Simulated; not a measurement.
# TaC (Fm-3m): energy less the reference against strain, fitted and tested on a withheld row

The database entry behind the starting cell differs from later determinations by our own check (0.1 to 0.3 % short, probably kX units), so it need not match the best structure at ambient conditions.

System: TaC (Fm-3m), 1 C and 1 Ta in the cell. From the study “TaC (Fm-3m) under biaxial strain in the (111) plane”.

Method: DFT PBEsol, scalar-relativistic, plane waves, PAW; PAW set soft_1. Settings shared by all rows: cutoff 420 eV, 16×16×16 k-mesh. Spin-orbit coupling is left out, which can matter for the heavy elements here. The runs are without spin polarisation, although the cell has an odd electron count. The PAW files were made for PBE; the program adapts parts of them to the functional of the run, but their partial waves stay those of PBE, an approximation that was not tested in this session. Only the zone centre was solved, so an instability at another wavevector cannot show here.

Stress is positive in compression; energies are extrapolated to zero smearing, and E0 is that at rest; the edges not held and the atoms are relaxed in each cell; all runs use 16×16×16 k points and Methfessel-Paxton smearing of 0.2 eV.

Results; the value marked ? is withheld:

```tsv
strain (%)	energy less the reference (meV/atom)
-4	79.73
-3	44.30
-2	19.39
-1	4.75
0	0.00
1	?
2	17.58
3	38.66
4	67.01
```

Q: Fit the rows given and predict the energy less the reference at strain = 1 %.

**Law.** Counted from rest, the energy starts with the square of the strain, and a cubic term holds the first anharmonic part. In symbols, E = c2 x² + c3 x³, x in %, with energy less the reference in meV/atom.

**Fit.** Least squares on 7 rows gives c2 = 4.5927 and c3 = -0.10032.

```tsv
strain (%)	computed	fit	computed − fit
-4	79.73	79.904	-0.174
-3	44.30	44.043	0.257
-2	19.39	19.173	0.217
-1	4.75	4.693	0.057
2	17.58	17.568	0.012
3	38.66	38.626	0.034
4	67.01	67.063	-0.053
```

The cubic term is negative, so stretching costs less than compression of the same size.

**Prediction.** At strain = 1 % the law predicts 4.492 meV/atom. The computed value is 4.48 meV/atom, 0.012 below the prediction. The row lies between fitted rows, so this is an interpolation. The miss is smaller than the rms residual of the fit, 0.147.

Measured cost of this study's runs, whether or not they are used above (PBEsol, TaC, 2 atoms, k-mesh 16×16×16, cutoff 420 eV), all on 4 threads of Arm Neoverse V1, shared host:

| run | runs | wall time |
| --- | --- | --- |
| cell relaxation | 10 | 3.4 to 15 s each |
| DFPT phonons | 9 | 9.6 to 28 s each |

[Logs are printed without paths, hosts, clocks, repeated set-up lines and the standing remarks that a program may print on its own settings, such as how far it seeks lower states.]

[Hosts, paths, dates, database ids (printed as entryN), source tags and the programs' standing remarks are cut or masked in the printed files.]
